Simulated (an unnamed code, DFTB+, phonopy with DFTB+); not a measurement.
# InAs (F-43m): cheap methods against DFT phonons, part 2 of 3

Aim: how near do cheap force models come to DFT for the phonons of InAs (F-43m)?

unnamed code; DFT PBEsol, scalar-relativistic, plane waves, PAW (first level; the others are named where they enter).

So far. Step 2 (A first look): No gap opens on this mesh, so smearing is kept; the start stands at 1.6 GPa. Step 4 (Tight relaxation): The pressure is down to 0.010 GPa, small enough for phonons. The relaxed cell has a = 6.087 Å (conventional setting).

The database entry behind the starting cell differs from later determinations by our own check (about 0.4 % short), so it need not match the best structure at ambient conditions.

### Step 5. Linear response in the unnamed code

Linear response needs no supercell and no finite shift, so it serves as the reference.

input.yaml reads:

```yaml
crystal:
  lattice:
    - [-3.0433098156, 0.0, 3.0433098156]
    - [0.0, 3.0433098156, 3.0433098156]
    - [-3.0433098156, 3.0433098156, 0.0]
  atoms:
    - { symbol: In, position: [0.0, 0.0, 0.0] }
    - { symbol: As, position: [0.25, 0.25, 0.25] }
kpoints:
  mp_grid: { grid: [12, 12, 12] }
hamiltonian:
  xc: pbesol
scf:
  occupations: { method: methfessel_paxton, width: 0.15 }
output:
  eigenvalues: true
phonons:
  method: dfpt
  qmesh: [3, 3, 3]
  temperatures: { t_max: 1000, t_step: 50 }
  qpath:
    path:
      - [[0.0, 0.0, 0.0], [0.0, 0.5, 0.5], [0.0, 0.625, 0.375]]
      - [[-0.375, 0.375, 0.0], [0.0, 0.0, 0.0], [0.0, 0.5, 0.0], [-0.25, 0.5, 0.25], [0.0, 0.5, 0.5]]
    npoints: 12
```

Command:

```bash
dft run input.yaml --threads 2 --pin off --max-ram 5120MiB --backend cpu --events-out ev --progress --plain --runs-dir out
```

Numbers of over 12 decimals in the logs are rounded to 6 here.

Output:

```text
Warning: phonons: the dynamical matrix that this run interpolates holds no multipole term above the dipole-dipole one, and a site of this crystal is no centre of inversion, so its interpolated transverse optical and acoustic branches and sound speeds can stay off near Gamma, and the density of states and the thermodynamics with them. What a run solves at a wave vector of phonons.qpoints, Gamma apart, where the deck admits one, is free of this, and under fd what a larger phonons.supercell samples
[...]
Crystal: 2 atoms, lattice volume = 56.373 Å³
Basis set: ecut = 420 eV, 1067 PW (Γ), exchange–correlation on 60×60×60 points (8 copies of the dense FFT grid, shifted against one another)
Bands: 18, of which v1, the nominal top of the filled ones, is band 14 counted from 1 (13 counted from 0)
Symmetry: 24 space group operations
k-points: 72 of 1728 (time reversal used)
[...]
SCF iter   1: F=—  HF=-10338.835986 eV  |F-HF|=—  |Δ(HF+E_count)|=         —  Δρ=4.47e-3  dr2=1.97e-2  ethr=1.77e-3  ⟨swp⟩=5.1  Hψ=6133  notcnv=0
[...]
SCF iter   9: F=-10338.828402 eV  HF=-10338.828402 eV  |F-HF|=7.28e-12  |Δ(HF+E_count)|=  1.82e-11  S|Δr|=    0.00e0  Δρ=3.99e-8  dr2=6.55e-13  ethr=1.00e-12  ⟨swp⟩=5.8  Hψ=5260  notcnv=0
SCF 1 converged in 9 iterations: F = -10338.828402 eV  dr2 = 6.55e-13
[...]
SCF iter   6: F=-10338.828402 eV  HF=-10338.828402 eV  |F-HF|=3.64e-12  |Δ(HF+E_count)|=  3.64e-12  S|Δr|=    0.00e0  Δρ=1.07e-7  dr2=2.34e-12  ethr=1.00e-12  ⟨swp⟩=2.0  Hψ=2230  notcnv=0
SCF 2 converged in 6 iterations: F = -10338.828402 eV  dr2 = 2.34e-12
k-points: 280 of 1728 (irreducible under 4 space group operations, time reversal used)
[...]
SCF iter   3: F=-10338.828493 eV  HF=-10338.828493 eV  |F-HF|=6.18e-11  |Δ(HF+E_count)|=  1.15e-10  Δρ=5.84e-7  dr2=7.84e-11  ethr=1.00e-12  ⟨swp⟩=3.7  Hψ=18934  notcnv=0
WARN: a fill by count may have filled part of one level: at k-index 0 the highest filled band, 7.448715 eV, and the lowest empty band, 7.448715 eV, stand 1.688e-14 eV apart, within the solve's uncertainty, 1.000e-5 eV. If they are one level, whatever splits it, however little, can move the result. A smearing (`scf.occupations.method` with a `width`) well over the split that the run's distortions make, where the deck  [...]
SCF 3 converged in 3 iterations: F = -10338.828493 eV  dr2 = 7.84e-11
NSCF: frozen V_eff on 38 k-points
phonons: the run's symmetry doesn't show that the Born effective charges vanish, and it interpolates frequencies without the dipole-dipole term. In a polar insulator or semiconductor they then lack LO-TO splitting, and the branches near Gamma, sound speeds, density of states, thermodynamics and thermal conductivity can be off. Where the input admits it, phonons.dielectric: true or phonons.non_analytic_term supplies t [...]
[...]
DFPT response loops at q = (0, 0, 0) (fractional): preconditioner auto → Kerker (q_TF=auto, 2.428 Å⁻¹) (partly filled bands, converged f_vac=0.092); β = 1.00, the filter's whole step (`scf.mixing.beta` (0.50) is not read by the response loops under this deck's `scf.mixing.preconditioner`; to damp them name `kerker` or `kerker_dos`, under which they read `scf.mixing.beta`, and type it under 1.00, their step now; both keys bind the ground state too); Broyden in place of MSR1
[...]
SCF converged after 9 iterations
[...]
Free energy (F): -10338.828402 eV
[...]
Internal energy: -10338.828581 eV  (E = F + TS)
E sigma→0 (E₀):  -10338.828447 eV
Entropy (-TS):   0.000180 eV (0.090 meV/atom)
Fermi energy:    7.474575 eV
[...]
--- Band table (eV; the first three rows and the last of 72) ---
  k-point 0: bands = [... 10 lower, -4.3185, 7.0620, 7.4487, 7.4487, 7.4487, 11.3082, 11.3082, 11.3082]
  k-point 1: bands = [... 10 lower, -4.2478, 6.1060, 7.3595, 7.3595, 8.1618, 11.3225, 11.4408, 11.4408]
  k-point 2: bands = [... 10 lower, -4.0439, 4.9091, 7.1424, 7.1424, 8.5762, 11.6621, 11.7443, 11.7443]
  k-point 71: bands = [... 10 lower, -2.3265, 1.7991, 4.5485, 4.6319, 11.5481, 11.6563, 12.3253, 13.4260]
--- Phonons (Γ-DFPT): 2 representative perturbations + reference (Σ response iterations 6) ---
  ASR residual: 1.223e-4 → 0.000e0 eV/Å²; symmetrization residual: 1.580e-6 eV/Å²
  ASR residual per site (eV/Å²): 1.22e-4 4.27e-5
  Γ frequencies (cm⁻¹): 0.00 0.00 0.00 207.70 207.70 207.70
--- Phonons (arbitrary-q DFPT): 4 irreducible q on the 3×3×3 mesh ---
  q = [0.0000, 0.0000, 0.0000] (star 1, of the zone-centre solve; hermiticity 4.39e-7, symmetrization 3.38e-12): 0.00 0.00 0.00 207.70 207.70 207.70
  q = [0.0000, 0.0000, 0.3333] (star 8, 2 solved perturbations on 936 of 1728 k-point pairs; hermiticity 6.70e-7, symmetrization 2.55e-12): 38.63 38.63 121.74 208.83 208.83 211.79
  q = [0.0000, 0.3333, 0.3333] (star 6, 4 solved perturbations in 1608 linear systems a pass and spin channel, the states on 510 of 1728 k-point pairs; hermiticity 1.55e-6, symmetrization 1.94e-11): 48.98 48.98 127.94 208.33 208.33 211.62
[...]
sum rule: each row above includes the acoustic sum rule's correction from the zone centre's row sums; it moved no ω² by more than (0.54 cm⁻¹)²
  mesh force constants: q→R imaginary residual 1.78e-16; ASR residual 1.223e-4 → 0.000e0 eV/Å²; symmetrization residual 7.994e-15 eV/Å²
  interpolated dispersion: 74 rows × 6 modes
  density of states and harmonic sums: on the 18×18×18 q-mesh, interpolated from the force constants of a 3×3×3 supercell (no non-analytic term)
  largest difference from the sums on the solved wave vectors: F 2.79e-2 eV, S 3.75e-5 and C_V 9.53e-6 eV/K
  zero-point energy: 0.052814 eV/cell   skipped modes (ω ≤ 0): 3   left out of the sums: 8.57e-5 of the cell's modes: C_V's classical limit lies that fraction below 3 k_B per atom; for a crystal, a wire or a layer, F and S can be off by more, and a phonons.interpolated_qmesh denser along its periods is the remedy for the sampling
```

Wall time 2 min (2 threads of AMD EPYC 9R45, shared host); peak memory 2.4 GiB; 3.9 min of CPU time.

Numbers from this step:

- sum-rule residual before enforcement: 1.22e-4 eV/Å²
- lowest frequency on the path: 0 cm⁻¹
- share of modes beyond 3i cm⁻¹ on the dense interpolated mesh: 0
- mean frequency: 142 cm⁻¹
- Debye temperature (second moment): 295 K
- logarithmic mean frequency: 118.5 cm⁻¹
- highest optical zone-centre mode (no LO-TO term): 207.7 cm⁻¹
- lowest optical zone-centre mode: 207.7 cm⁻¹
- lowest mode on the q mesh (acoustic ones at the zone centre apart): 38.63 cm⁻¹
- zero-point energy per atom: 26.41 meV
- heat capacity at 300 K: 23.79 J/(mol atoms K)
- vibrational entropy at 300 K: 39.63 J/(mol atoms K)

Frequencies (cm⁻¹) at each irreducible wavevector; negative means imaginary. Frequencies by wavevector:

| q (fractions) | star | mode 1 | mode 2 | mode 3 | mode 4 | mode 5 | mode 6 |
| --- | --- | --- | --- | --- | --- | --- | --- |
| 0 0 0 | 1 | 0 | 0 | 0 | 207.7 | 207.7 | 207.7 |
| 0 0 0.3333 | 8 | 38.63 | 38.63 | 121.7 | 208.8 | 208.8 | 211.8 |
| 0 0.3333 0.3333 | 6 | 48.98 | 48.98 | 127.9 | 208.3 | 208.3 | 211.6 |
| 0 0.3333 -0.3333 | 12 | 51.02 | 72.55 | 141.5 | 183.5 | 208.1 | 221.1 |

No LO-TO term; unit eigenvectors of the mass-weighted matrix. Modes at Γ, with each element's share of the kinetic energy:

| mode | frequency (cm⁻¹) | symmetry | In % | As % |
| --- | --- | --- | --- | --- |
| 1 | 0.0 | T2 | 61 | 39 |
| 2 | 0.0 | T2 | 61 | 39 |
| 3 | 0.0 | T2 | 61 | 39 |
| 4 | 207.7 | T2 | 39 | 61 |
| 5 | 207.7 | T2 | 39 | 61 |
| 6 | 207.7 | T2 | 39 | 61 |

Displacements in mode 6 (207.7 cm⁻¹), the largest set to 1:
```
In1 -0.65  0.00  0.00
As2  1.00  0.00  0.00
```

The lowest mode on the 3×3×3 mesh, acoustic ones at Γ apart, lies at 39 cm⁻¹.

### Step 6. Displaced cells, DFTB+ GFN1-xTB

Moving one atom of a 3×3×3 supercell by 0.01 Å and reading all forces gives a row of force constants; symmetry keeps the number of cells small. Extended tight binding keeps a minimal basis and fitted matrix elements, to save cost against DFT; its parameters were fitted to molecules.

This step: GFN1-xTB tight binding, periodic (DFTB+ 25.1).

forces.py reads:

```python
import os
import numpy as np
from ase.io import read, write
from ase.units import Rydberg
from ase.calculators.dftb import Dftb
from glob import glob

def calculator(label):
    return Dftb(label=label, directory=label, kpts={'size': (4, 4, 4), 'gamma': True}, Hamiltonian_='xTB', Hamiltonian_Method='GFN1-xTB', Hamiltonian_SCCTolerance=1e-8, Hamiltonian_MaxSCCIterations=200, Hamiltonian_Filling='Fermi { Temperature [K] = 1160 }', Hamiltonian_Mixer='Broyden { MixingParameter = 0.1 }')

forces = []
for name in sorted(glob('POSCAR-*')):
    atoms = read(name, format='vasp')
    atoms.calc = calculator(name.replace('POSCAR', 'disp'))
    forces.append(atoms.get_forces())
    print(name, 'energy', round(atoms.get_potential_energy(), 6), 'eV  largest force', round(float(abs(forces[-1]).max()), 5), 'eV/A', flush=True)
np.save('forces.npy', np.array(forces))
```

POSCAR reads:

```
In As
 1.0000000000000000
    -3.0433098155868183    0.0000000000000000    3.0433098155868183
    -0.0000000000000000    3.0433098155868183    3.0433098155868183
    -3.0433098155868183    3.0433098155868183    0.0000000000000000
 In  As 
   1   1
Direct
  0.0000000000000000  0.0000000000000000  0.0000000000000000
  0.2500000000000000  0.2500000000000000  0.2499999999999999
```

displace.py reads:

```python
import phonopy
from phonopy.interface.calculator import read_crystal_structure, write_supercells_with_displacements
cell, info = read_crystal_structure('POSCAR', interface_mode='vasp')
ph = phonopy.Phonopy(cell, supercell_matrix=[3, 3, 3], primitive_matrix='P')
ph.generate_displacements(distance=0.01)
write_supercells_with_displacements('vasp', ph.supercell, ph.supercells_with_displacements)
ph.save('phonopy_disp.yaml')
print(len(ph.supercells_with_displacements), 'displaced supercells of', len(ph.supercell), 'atoms')
```

Command:

```bash
python displace.py
OMP_NUM_THREADS=2 python forces.py
```

Output:

```text
Note: The following floating-point exceptions are signalling: IEEE_INVALID_FLAG IEEE_DIVIDE_BY_ZERO IEEE_UNDERFLOW_FLAG
ERROR STOP
ase.calculators.calculator.CalculationFailed: Calculator "dftb" failed with command "dftb+ > disp-001.out" failed in <dir> with error code 1
```

The run ended with an error: “ase.calculators.calculator.CalculationFailed”.

The program stopped before it gave forces, so this level gives no phonons.

### Step 7. Relaxing the cell, DFTB+ GFN1-xTB

A level has its own equilibrium cell, which is sought here; levels that aren't relaxed below take the first one's cell. 

relax.py reads:

```python
import os
import numpy as np
from ase.io import read, write
from ase.units import Rydberg
from ase.calculators.dftb import Dftb
from ase.constraints import FixSymmetry
from ase.optimize import BFGS
from ase.filters import FrechetCellFilter

def calculator(label):
    return Dftb(label=label, directory=label, kpts={'size': (12, 12, 12), 'gamma': True}, Hamiltonian_='xTB', Hamiltonian_Method='GFN1-xTB', Hamiltonian_SCCTolerance=1e-8, Hamiltonian_MaxSCCIterations=200, Hamiltonian_Filling='Fermi { Temperature [K] = 1160 }', Hamiltonian_Mixer='Broyden { MixingParameter = 0.1 }')

atoms = read('POSCAR')
atoms.set_constraint(FixSymmetry(atoms))
atoms.calc = calculator('relax')
opt = BFGS(FrechetCellFilter(atoms), trajectory='relax.traj')
if not opt.run(fmax=0.002, steps=60):
    raise RuntimeError('relaxation not converged')
print('cell', atoms.cell.cellpar().round(4), 'volume per atom', round(atoms.get_volume() / len(atoms), 4))
atoms.set_constraint()
if not os.environ.get('OMPI_COMM_WORLD_RANK', '0').strip('0'):
    write('POSCAR_relaxed', atoms, format='vasp', direct=True, parallel=False)
```

POSCAR is that of step 6.

Command:

```bash
OMP_NUM_THREADS=2 python relax.py
```

Output:

```text
Note: The following floating-point exceptions are signalling: IEEE_INVALID_FLAG IEEE_DIVIDE_BY_ZERO IEEE_UNDERFLOW_FLAG
ERROR STOP
ase.calculators.calculator.CalculationFailed: Calculator "dftb" failed with command "dftb+ > relax.out" failed in <dir> with error code 1
```

The run stopped without converging: “ase.calculators.calculator.CalculationFailed”.

The self-consistent cycle didn't settle within its iterations, so this level gives no phonons.

### Step 8. Displaced cells, DFTB+ GFN2-xTB

Extended tight binding keeps a minimal basis and fitted matrix elements, to save cost against DFT; its parameters were fitted to molecules.

This step: GFN2-xTB tight binding, periodic (DFTB+ 25.1).

Edit forces.py of step 6 so:

```diff
@@ -8,3 +8,3 @@
 def calculator(label):
-    return Dftb(label=label, directory=label, kpts={'size': (4, 4, 4), 'gamma': True}, Hamiltonian_='xTB', Hamiltonian_Method='GFN1-xTB', Hamiltonian_SCCTolerance=1e-8, Hamiltonian_MaxSCCIterations=200, Hamiltonian_Filling='Fermi { Temperature [K] = 1160 }', Hamiltonian_Mixer='Broyden { MixingParameter = 0.1 }')
+    return Dftb(label=label, directory=label, kpts={'size': (4, 4, 4), 'gamma': True}, Hamiltonian_='xTB', Hamiltonian_Method='GFN2-xTB', Hamiltonian_SCCTolerance=1e-8, Hamiltonian_MaxSCCIterations=200, Hamiltonian_Filling='Fermi { Temperature [K] = 1160 }', Hamiltonian_Mixer='Broyden { MixingParameter = 0.1 }')
```

POSCAR is that of step 7.

displace.py is that of step 6.

Command:

```bash
python displace.py
OMP_NUM_THREADS=2 python forces.py
```

Output:

```text
Note: The following floating-point exceptions are signalling: IEEE_INVALID_FLAG IEEE_DIVIDE_BY_ZERO IEEE_OVERFLOW_FLAG IEEE_UNDERFLOW_FLAG IEEE_DENORMAL
ERROR STOP
ase.calculators.calculator.CalculationFailed: Calculator "dftb" failed with command "dftb+ > disp-001.out" failed in <dir> with error code 1
```

The run ended with an error: “ase.calculators.calculator.CalculationFailed”.

The program stopped before it gave forces, so this level gives no phonons.

### Step 9. Forces on displaced supercells, DFTB+ IPEA1-xTB

Extended tight binding keeps a minimal basis and fitted matrix elements, to save cost against DFT; its parameters were fitted to molecules.

This step: IPEA1-xTB tight binding, periodic (DFTB+ 25.1).

Edit forces.py of step 8 so:

```diff
@@ -8,3 +8,3 @@
 def calculator(label):
-    return Dftb(label=label, directory=label, kpts={'size': (4, 4, 4), 'gamma': True}, Hamiltonian_='xTB', Hamiltonian_Method='GFN2-xTB', Hamiltonian_SCCTolerance=1e-8, Hamiltonian_MaxSCCIterations=200, Hamiltonian_Filling='Fermi { Temperature [K] = 1160 }', Hamiltonian_Mixer='Broyden { MixingParameter = 0.1 }')
+    return Dftb(label=label, directory=label, kpts={'size': (4, 4, 4), 'gamma': True}, Hamiltonian_='xTB', Hamiltonian_Method='IPEA1-xTB', Hamiltonian_SCCTolerance=1e-8, Hamiltonian_MaxSCCIterations=200, Hamiltonian_Filling='Fermi { Temperature [K] = 1160 }', Hamiltonian_Mixer='Broyden { MixingParameter = 0.1 }')
```

POSCAR is that of step 8.

displace.py is that of step 8.

Output:

```text
POSCAR-001 energy -3288.882336 eV  largest force 0.07128 eV/A
POSCAR-002 energy -3288.882325 eV  largest force 0.0728 eV/A
```

The largest force component is 0.073 eV/Å.

(Continued in part 3 of 3.)

[Host names and launcher messages were left out of these logs when they were recorded.]

[Logs are printed without paths, hosts, clocks, repeated set-up lines and the standing remarks that a program may print on its own settings, such as how far it seeks lower states.]

[Hosts, paths, dates, database ids (printed as entryN), source tags and the programs' standing remarks are cut or masked in the printed files.]
